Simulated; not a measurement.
# The vacancy V_O in Al2O3 (R-3c) at charge +2

Aim: the structure, spin and electronic states of V_O in Al2O3 (R-3c) with charge +2. The model is a cell of 80 host atoms with 1 O taken out.

Method: plane-wave PAW DFT, PBEsol; relaxation and single points of a defect supercell at fixed charge in a uniform background.

**1. Set-up**

The cell holds 79 atoms: 32 Al and 47 O. Its edges and angles: a = 10.280 Å, b = 10.280 Å, c = 10.280 Å, α = 55.3°, β = 55.3°, γ = 55.3°. It derives from Al2O3 (space group R-3c). Nearest the centre at fractional (0.625, 0.278, 0.472): Al41 at 1.86 Å, Al2 at 1.86 Å, Al53 at 1.97 Å, Al52 at 1.97 Å, O16 at 2.53 Å, O79 at 2.53 Å, O57 at 2.62 Å, O18 at 2.62 Å. The cell carries charge +2.

Coordinates:

```xyz
79
Lattice="4.7739 2.7562 8.6765 -4.7739 2.7562 8.6765 0.0000 -5.5124 8.6765" Properties=species:S:1:pos:R:3 pbc="T T T"
Al    0.0000    0.0000    8.4326
Al    0.0000    0.0000   11.0896
Al    0.0000    0.0000    1.9252
Al    0.0000    0.0000    4.5822
O     0.9268   -1.3781    5.4228
O     1.6569    0.1136    7.5920
O    -1.6569   -0.1136    5.4228
O     0.7301    1.4917    5.4228
O    -0.7301   -1.4917    7.5920
O    -0.9268    1.3781    7.5920
Al    0.0000   -2.7562   12.7708
Al    0.0000   -2.7562   15.4279
Al    0.0000   -2.7562    6.2634
Al    0.0000   -2.7562    8.9205
O     0.9268   -4.1343    9.7611
O     1.6569   -2.6426   11.9302
O    -1.6569   -2.8698    9.7611
O     0.7301   -1.2645    9.7611
O    -0.7301   -4.2479   11.9302
O    -0.9268   -1.3781   11.9302
Al   -2.3869    1.3781   12.7708
Al   -2.3869    1.3781   15.4279
Al   -2.3869    1.3781    6.2634
Al   -2.3869    1.3781    8.9205
O    -1.4601    0.0000    9.7611
O    -0.7301    1.4917   11.9302
O    -4.0438    1.2645    9.7611
O    -1.6569    2.8698    9.7611
O    -3.1170   -0.1136   11.9302
O    -3.3137    2.7562   11.9302
Al   -2.3869   -1.3781   17.1091
Al   -2.3869   -1.3781   19.7662
Al   -2.3869   -1.3781   10.6017
Al   -2.3869   -1.3781   13.2588
O    -1.4601   -2.7562   14.0994
O    -0.7301   -1.2645   16.2685
O    -4.0438   -1.4917   14.0994
O    -1.6569    0.1136   14.0994
O    -3.1170   -2.8698   16.2685
O    -3.3137    0.0000   16.2685
Al    2.3869    1.3781   12.7708
Al    2.3869    1.3781   15.4279
Al    2.3869    1.3781    6.2634
Al    2.3869    1.3781    8.9205
O     3.3137    0.0000    9.7611
O     4.0438    1.4917   11.9302
O     0.7301    1.2645    9.7611
O     3.1170    2.8698    9.7611
O     1.4601    2.7562   11.9302
Al    2.3869   -1.3781   17.1091
Al    2.3869   -1.3781   19.7662
Al    2.3869   -1.3781   10.6017
Al    2.3869   -1.3781   13.2588
O     3.3137   -2.7562   14.0994
O     4.0438   -1.2645   16.2685
O     0.7301   -1.4917   14.0994
O     3.1170    0.1136   14.0994
O     1.6569   -2.8698   16.2685
O     1.4601    0.0000   16.2685
Al    0.0000    2.7562   17.1091
Al    0.0000    2.7562   19.7662
Al    0.0000    2.7562   10.6017
Al    0.0000    2.7562   13.2588
O     0.9268    1.3781   14.0994
O     1.6569    2.8698   16.2685
O    -1.6569    2.6426   14.0994
O     0.7301    4.2479   14.0994
O    -0.7301    1.2645   16.2685
O    -0.9268    4.1343   16.2685
Al    0.0000    0.0000   21.4474
Al    0.0000    0.0000   24.1045
Al    0.0000    0.0000   14.9400
Al    0.0000    0.0000   17.5970
O     0.9268   -1.3781   18.4376
O     1.6569    0.1136   20.6068
O    -1.6569   -0.1136   18.4376
O     0.7301    1.4917   18.4376
O    -0.7301   -1.4917   20.6068
O    -0.9268    1.3781   20.6068
```

The host's dielectric constants go in as inputs: (3.30, 3.30, 3.26) for the electrons alone, (9.72, 9.72, 11.81) with the ions, computed on the host (DFPT, PBEsol).

The cell's shortest repeat is 9.5 Å.

**2. Geometry, PBEsol**

Each atom starts 0.05 Å or so off its site in a random direction: a symmetric start keeps its symmetry, and would miss off-centre moves and Jahn–Teller distortions. Forces are taken at one point at (¼, ¼, ¼). The cell holds 2 electrons fewer than the neutral one, with a uniform background that keeps it neutral on the whole.

The input, qp2.relax/input.yaml:

```yaml
crystal:
  lattice:
    - [2.38693371, 1.37809682, 4.33826903]
    - [-2.38693371, 1.37809682, 4.33826903]
    - [0.0, -2.75619364, 4.33826903]
  atoms:
    - { symbol: Al, position: [0.64792089, 0.64792089, 0.64792089] }
    - { symbol: Al, position: [0.85207911, 0.85207911, 0.85207911] }
    - { symbol: Al, position: [0.14792089, 0.14792089, 0.14792089] }
    - { symbol: Al, position: [0.35207911, 0.35207911, 0.35207911] }
    - { symbol: O, position: [0.44414023, 0.05585977, 0.75] }
    - { symbol: O, position: [0.94414023, 0.25, 0.55585977] }
    - { symbol: O, position: [0.05585977, 0.75, 0.44414023] }
    - { symbol: O, position: [0.75, 0.44414023, 0.05585977] }
    - { symbol: O, position: [0.25, 0.55585977, 0.94414023] }
    - { symbol: O, position: [0.55585977, 0.94414023, 0.25] }
  supercell: [2, 2, 2]
  defects: [{ vacancy: 48 }]
total_charge: 2
basis:
  ecutwfc: 420
  xc_grid: 2
hamiltonian:
  xc: pbesol
kpoints:
  mp_grid: { grid: [1, 1, 1], shift: [0.25, 0.25, 0.25] }
scf:
  occupations: { method: fixed }
  max_iter: 80
output:
  forces: true
  charged_corrections: { epsilon: [3.3, 3.3, 3.26], static_epsilon: [9.72, 9.72, 11.81] }
relax:
  f_tol: 0.02
  max_steps: 80
  random_displacement: { amplitude: 0.05, seed: 6128 }
checkpoint:
  write: "../qp2.relax.run"
  compress: false
  write_wavefunctions: true
  write_every: 100000
```

The run is started by

```
dft run input.yaml --threads 8 --pin off --max-ram 22609MiB --backend cpu --events-out ev --progress --plain --runs-dir out
```

Numbers of over 12 decimals in the logs are rounded to 6 here.

What it wrote:

```text
[... repeated set-up lines and file paths are left out, and long positions are rounded to six places ...]
Engine: dft, aarch64-unknown-linux-gnu
Pseudopotentials: kind: paw
Pseudopotential: Al, paw, valence charge 3, recommended cutoff 420 eV (normal), Al.paw
Pseudopotential: O, paw, valence charge 6, recommended cutoff 420 eV (normal), O.paw
Functional definition: PBEsol
  exchange = pbesol_x
  correlation = pbesol_c
Crystal: 79 atoms, lattice volume = 684.980 Å³
Basis set: ecut = 420 eV, 13367 PW (Γ), exchange–correlation on 144×144×144 points (8 copies of the dense FFT grid, shifted against one another)
Bands: 267, of which v1, the nominal top of the filled ones, is band 188 counted from 1 (187 counted from 0)
Symmetry: 1 space group operations
k-points: 1
Non-local potential: Al, projectors of the file, l = 0: 2, l = 1: 2, l = 2: 1
Non-local potential: O, projectors of the file, l = 0: 2, l = 1: 2, l = 2: 1
PAW form: soft (Blöchl's): semilocal exchange-correlation on the pseudo side does not see the compensation charge
PAW frozen core: Al, regenerated for the run's functional, and the local potential with it (the file was generated under x = pbe(κ = 0.804, μ = 0.219515), c = pbe(β = 0.066725))
PAW frozen core: O, regenerated for the run's functional, and the local potential with it (the file was generated under x = pbe(κ = 0.804, μ = 0.219515), c = pbe(β = 0.066725))
PAW one-centre angular grid: Al, 110 points (default); XC on 64 Gauss nodes
PAW one-centre angular grid: O, 110 points (default); XC on 64 Gauss nodes
Initial density: superposition of atomic densities (neutral atoms scaled as one to the charged cell's electrons: chi_scale 0, normalization atom), corrected by the library's trained network
Initial wavefunctions: pseudopotential atomic-orbital guess
Functional: x = pbesol(κ = 0.804, μ = 0.123457), c = pbesol(β = 0.046)
SCF iter   1: F=—  HF=-43283.795284 eV  |F-HF|=—  |Δ(HF+E_count)|=         —  Δρ=1.35e-2  dr2=6.76e0  ethr=1.77e-3  ⟨swp⟩=4.0  Hψ=848  notcnv=0  defer=77
preconditioner: auto → Resta (q_TF=auto, 2.469 Å⁻¹)  ε∞=3.5  [insulator: Δε(μ)=2.632 eV  Ē_g=17.244 eV  n_scr=174 (ndim 8)  ℏωp=27.5 eV  f_vac=0.000  ε∞_Penn≈3.5]
SCF iter   2: F=—  HF=-43282.059157 eV  |F-HF|=—  |Δ(HF+E_count)|=    1.74e0  Δρ=8.35e-3  dr2=1.89e0  ethr=1.77e-3  ⟨swp⟩=3.0  Hψ=280  notcnv=0  defer=77
SCF iter   3: F=—  HF=-43281.534897 eV  |F-HF|=—  |Δ(HF+E_count)|=   5.24e-1  Δρ=2.87e-3  dr2=2.03e-1  ethr=5.03e-4  ⟨swp⟩=3.0  Hψ=340  notcnv=0  defer=77
SCF iter   4: F=—  HF=-43281.511664 eV  |F-HF|=—  |Δ(HF+E_count)|=   2.32e-2  Δρ=2.51e-3  dr2=7.00e-2  ethr=5.40e-5  ⟨swp⟩=3.0  Hψ=398  notcnv=0  defer=77
SCF iter   5: F=—  HF=-43281.502197 eV  |F-HF|=—  |Δ(HF+E_count)|=   9.47e-3  Δρ=1.20e-3  dr2=2.80e-2  ethr=1.86e-5  ⟨swp⟩=2.0  Hψ=195  notcnv=0  defer=77
SCF iter   6: F=—  HF=-43281.497115 eV  |F-HF|=—  |Δ(HF+E_count)|=   5.08e-3  Δρ=4.19e-4  dr2=4.20e-3  ethr=7.45e-6  ⟨swp⟩=3.0  Hψ=196  notcnv=0  defer=77
SCF iter   7: F=—  HF=-43281.496965 eV  |F-HF|=—  |Δ(HF+E_count)|=   1.50e-4  Δρ=1.77e-4  dr2=4.99e-4  ethr=1.12e-6  ⟨swp⟩=2.0  Hψ=299  notcnv=0  defer=77
SCF iter   8: F=—  HF=-43281.496881 eV  |F-HF|=—  |Δ(HF+E_count)|=   8.44e-5  Δρ=4.53e-5  dr2=3.99e-5  ethr=1.33e-7  ⟨swp⟩=1.0  Hψ=267  notcnv=0  defer=77
SCF iter   9: F=-43281.496872 eV  HF=-43281.496873 eV  |F-HF|=9.15e-7  |Δ(HF+E_count)|=   8.07e-6  Δρ=1.44e-5  dr2=1.19e-6  ethr=2.66e-9  ⟨swp⟩=4.0  Hψ=659  notcnv=0
SCF 1 converged in 9 iterations: F = -43281.496872 eV  dr2 = 1.19e-6
  greatest PAW one-centre occupation: 0.862 electrons in one spin orbital (limit 2), on the O atom at site 78 (counted from 0), in its partial waves of l = 0
relax step   1: F+E_penalty+E_count = -43281.49687183 eV  Δ(F+E_penalty+E_count) = +0.000e0 eV  max|allowed force component| = 3.422e0 eV/Å  Δτ_max = 0.0000 Å  (9 SCF iters, dr2 threshold 1.00e-5 eV, accepted)
[... the SCF cycles and remarks between the steps are left out from here to the last step ...]
relax step   2: F+E_penalty+E_count = -43284.74350589 eV  Δ(F+E_penalty+E_count) = -3.247e0 eV  max|allowed force component| = 1.865e0 eV/Å  Δτ_max = 0.1658 Å  (6 SCF iters, dr2 threshold 1.00e-4 eV, accepted)
relax step   3: F+E_penalty+E_count = -43285.93370662 eV  Δ(F+E_penalty+E_count) = -1.190e0 eV  max|allowed force component| = 7.720e-1 eV/Å  Δτ_max = 0.1954 Å  (6 SCF iters, dr2 threshold 1.00e-4 eV, accepted)
relax step   4: F+E_penalty+E_count = -43286.08271867 eV  Δ(F+E_penalty+E_count) = -1.490e-1 eV  max|allowed force component| = 5.069e-2 eV/Å  Δτ_max = 0.0532 Å  (5 SCF iters, dr2 threshold 1.00e-4 eV, accepted)
relax step   5: F+E_penalty+E_count = -43286.08272361 eV  Δ(F+E_penalty+E_count) = -4.944e-6 eV  max|allowed force component| = 5.091e-2 eV/Å  Δτ_max = 0.0000 Å  (4 SCF iters, accepted)
SCF iter   1: F=—  HF=-43286.083643 eV  |F-HF|=—  |Δ(HF+E_count)|=         —  Δρ=3.01e-4  dr2=7.03e-4  ethr=1.79e-6  ⟨swp⟩=4.0  Hψ=522  notcnv=0  defer=77
SCF iter   2: F=—  HF=-43286.083469 eV  |F-HF|=—  |Δ(HF+E_count)|=   1.74e-4  Δρ=1.58e-4  dr2=2.00e-4  ethr=1.87e-7  ⟨swp⟩=1.0  Hψ=275  notcnv=0  defer=77
SCF iter   3: F=—  HF=-43286.083419 eV  |F-HF|=—  |Δ(HF+E_count)|=   5.02e-5  Δρ=5.91e-5  dr2=1.75e-5  ethr=5.33e-8  ⟨swp⟩=2.0  Hψ=334  notcnv=0  defer=74
SCF iter   4: F=—  HF=-43286.083910 eV  |F-HF|=—  |Δ(HF+E_count)|=   4.91e-4  Δρ=1.59e-5  dr2=1.62e-6  ethr=4.65e-9  ⟨swp⟩=2.0  Hψ=379  notcnv=0  defer=74
SCF iter   5: F=—  HF=-43286.083910 eV  |F-HF|=—  |Δ(HF+E_count)|=   2.71e-7  Δρ=4.35e-6  dr2=1.15e-7  ethr=4.32e-10  ⟨swp⟩=2.0  Hψ=316  notcnv=0  defer=74
SCF iter   6: F=-43286.083910 eV  HF=-43286.083910 eV  |F-HF|=1.39e-8  |Δ(HF+E_count)|=   1.44e-8  Δρ=2.19e-6  dr2=2.34e-8  ethr=2.66e-11  ⟨swp⟩=4.0  Hψ=723  notcnv=0
SCF 6 converged in 6 iterations: F = -43286.083910 eV  dr2 = 2.34e-8
relax step   6: F+E_penalty+E_count = -43286.08390978 eV  Δ(F+E_penalty+E_count) = -1.186e-3 eV  max|allowed force component| = 5.909e-3 eV/Å  Δτ_max = 0.0040 Å  (6 SCF iters, accepted)
NSCF: frozen V_eff on 1 k-points
the band table was solved once a step of the walk had ended and its energy, with any forces and stress, was formed, with the checks that follow a solve (1399 applications of the Hamiltonian). They found nothing against the state; [...]
SCF converged after 6 iterations
Free energy (F): -43286.083910 eV
Harris-Foulkes:  -43286.083910 eV  (|F-HF|=1.39e-8)
Internal energy: -43286.083910 eV  (E = F + TS)
E sigma→0 (E₀):  -43286.083910 eV
Fermi energy:    7.377538 eV
--- Per-component energies (eV) ---
  E_band       = 411.104039
  E_kinetic    = 9215.706764
  E_local      = -15972.026270  (includes V_loc(G=0)·N_el)
  E_nonlocal   = 2560.084910
  E_hartree    = 5925.956828
  E_xc         = -4752.328478
  E_vxc        = -5419.235416  (∫ρ·V_xc dr)
  E_paw        = -21738.998666  (= ΣΔE_a)
  E_vpaw       = -1825.458807  (= ΣTr[D̂ρ^β])
  E_aug_tail   = 0.118444  (compensation charges beyond the density's cutoff)
  E_ewald      = -18526.868424
  E_core_change = 2.270981  (= ΣΔE_core)
  E_smearing   = -0.000000  (= −TS)
  E_closure    = 0.000000  (closes the sum)
  E_deformation_potential = 36.872381  (in the stress; not in F)
  Σ components = -43286.083910   (vs F -43286.083910, Δ=0.00e0)
--- Forces (eV/Å), atoms counted from 1 ---
  atom   1  Al     0.00065770    -0.00130678     0.00367181
  atom   2  Al     0.00024838     0.00022195     0.00304313
  [... 13 atoms left out ...]
  atom  16  O     -0.00145066    -0.00157779     0.00054123
  [... 1 atom left out ...]
  atom  18  O      0.00023415    -0.00041841    -0.00043157
  [... 22 atoms left out ...]
  atom  41  Al    -0.00193976    -0.00335383    -0.00590895
  [... 5 atoms left out ...]
  atom  47  O     -0.00179702    -0.00038091    -0.00217469
  [... 4 atoms left out ...]
  atom  52  Al     0.00106815     0.00210690     0.00386696
  atom  53  Al    -0.00360802     0.00505263    -0.00281914
  [... 3 atoms left out ...]
  atom  57  O      0.00165919     0.00186596     0.00345097
  [... 6 atoms left out ...]
  atom  64  O     -0.00035454     0.00157626     0.00408169
  [... 14 atoms left out ...]
  atom  79  O      0.00325348     0.00113476    -0.00034543
  max |Σ_I F_I| component: 3.67e-5 eV/Å
--- Charged-cell corrections in eV (Makov–Payne, q = +2.000 e, ε = [9.720, 9.720, 11.810]) ---
  F (periodic)     = -43286.083910  (uncorrected; the corrections below are reported, never added to it)
  E_corr1          = +0.909765  (monopole, q²α_M/2ε̄L, of the cell on which ε is isotropic)
  F Makov-Payne    = -43285.174145  (F + E_corr1; no measured alignment; for a localised charge, not one spread in a band: unchecked)
  no potential alignment in this run, which stands beside a crystal: run the host's input off dft write-host-input, and read the two finished runs by dft place-levels (neither reads a slab, a wire or a sheet, whose cell leaves a vacuum)
--- Band table (eV) ---
  k-point 0: bands = ["-11.5923", "-11.0923", "-10.7393", "-10.6715", [... 259 left out ...] "20.2565", "20.3350", "20.3673", "20.4073"]
--- Relaxed structure (6 steps of the walk, 6 accepted, 0 SCFs on fresh bases) ---
  F+E_penalty+E_count = -43286.08390978 eV   max|allowed force component| = 5.909e-3 eV/Å
  atoms:
    - { symbol: Al, position: [0.321034, 0.321324, 0.321324] }
    - { symbol: Al, position: [0.395161, 0.446478, 0.418515] }
    [... 13 atoms left out ...]
    - { symbol: O, position: [0.478130, 0.129856, 0.764825] }
    [... 1 atom left out ...]
    - { symbol: O, position: [0.378564, 0.225424, 0.526968] }
    [... 22 atoms left out ...]
    - { symbol: Al, position: [0.853799, 0.331566, 0.303577] }
    [... 5 atoms left out ...]
    - { symbol: O, position: [0.526321, 0.375782, 0.228848] }
    [... 4 atoms left out ...]
    - { symbol: Al, position: [0.566566, 0.055558, 0.584931] }
    - { symbol: Al, position: [0.682337, 0.165112, 0.694548] }
    [... 3 atoms left out ...]
    - { symbol: O, position: [0.870331, 0.223085, 0.524660] }
    [... 6 atoms left out ...]
    - { symbol: O, position: [0.722606, 0.521214, 0.374279] }
    [... 14 atoms left out ...]
    - { symbol: O, position: [0.770764, 0.985241, 0.620234] }
```

The job ended after 33 s (8 threads of Arm Neoverse V2, shared host; peak memory 1.4 GiB).

The steps of the relaxation:

```tsv
step	energy less that of the first step (eV)	largest force component (eV/Å)
1	0.0000	3.4224
2	-3.2466	1.8651
3	-4.4368	0.7720
4	-4.5858	0.0507
5	-4.5859	0.0509
6	-4.5870	0.0059
```

The atoms that moved most (Å, from the sites as typed, ahead of the random displacement, the mean shift of all atoms taken out):

```tsv
atom	dx	dy	dz	length
Al41	0.108	0.219	0.152	0.288
Al2	-0.243	0.016	-0.152	0.287
Al53	0.084	-0.111	0.124	0.187
Al52	0.054	-0.128	-0.125	0.187
O7	0.073	0.049	0.068	0.111
O25	-0.079	-0.038	-0.067	0.110
O79	-0.096	0.047	0.015	0.107
O16	0.007	0.106	-0.015	0.107
```

The largest force component ends at 0.0059 eV/Å, within the tolerance of 0.02 eV/Å. The energy fell by 4.59 eV, counted from the randomly displaced start.

The atoms nearest to the centre after the run:

```tsv
atom	distance (Å)
Al41	2.143
Al2	2.151
Al53	2.159
Al52	2.164
O79	2.424
O16	2.427
O57	2.561
O18	2.571
```

[end of part 1 of 2]

[Logs are printed without paths, hosts, clocks, repeated set-up lines and the standing remarks that a program may print on its own settings, such as how far it seeks lower states.]

[Hosts, paths, dates, database ids (printed as entryN), source tags and the programs' standing remarks are cut or masked in the printed files.]

[A defect's name tells the site on which it was built; relaxed atoms can leave that site.]

[For some hosts the program warned that the k-mesh of the response run may be too coarse for force constants and the static dielectric constant; such warnings are not shown here.]
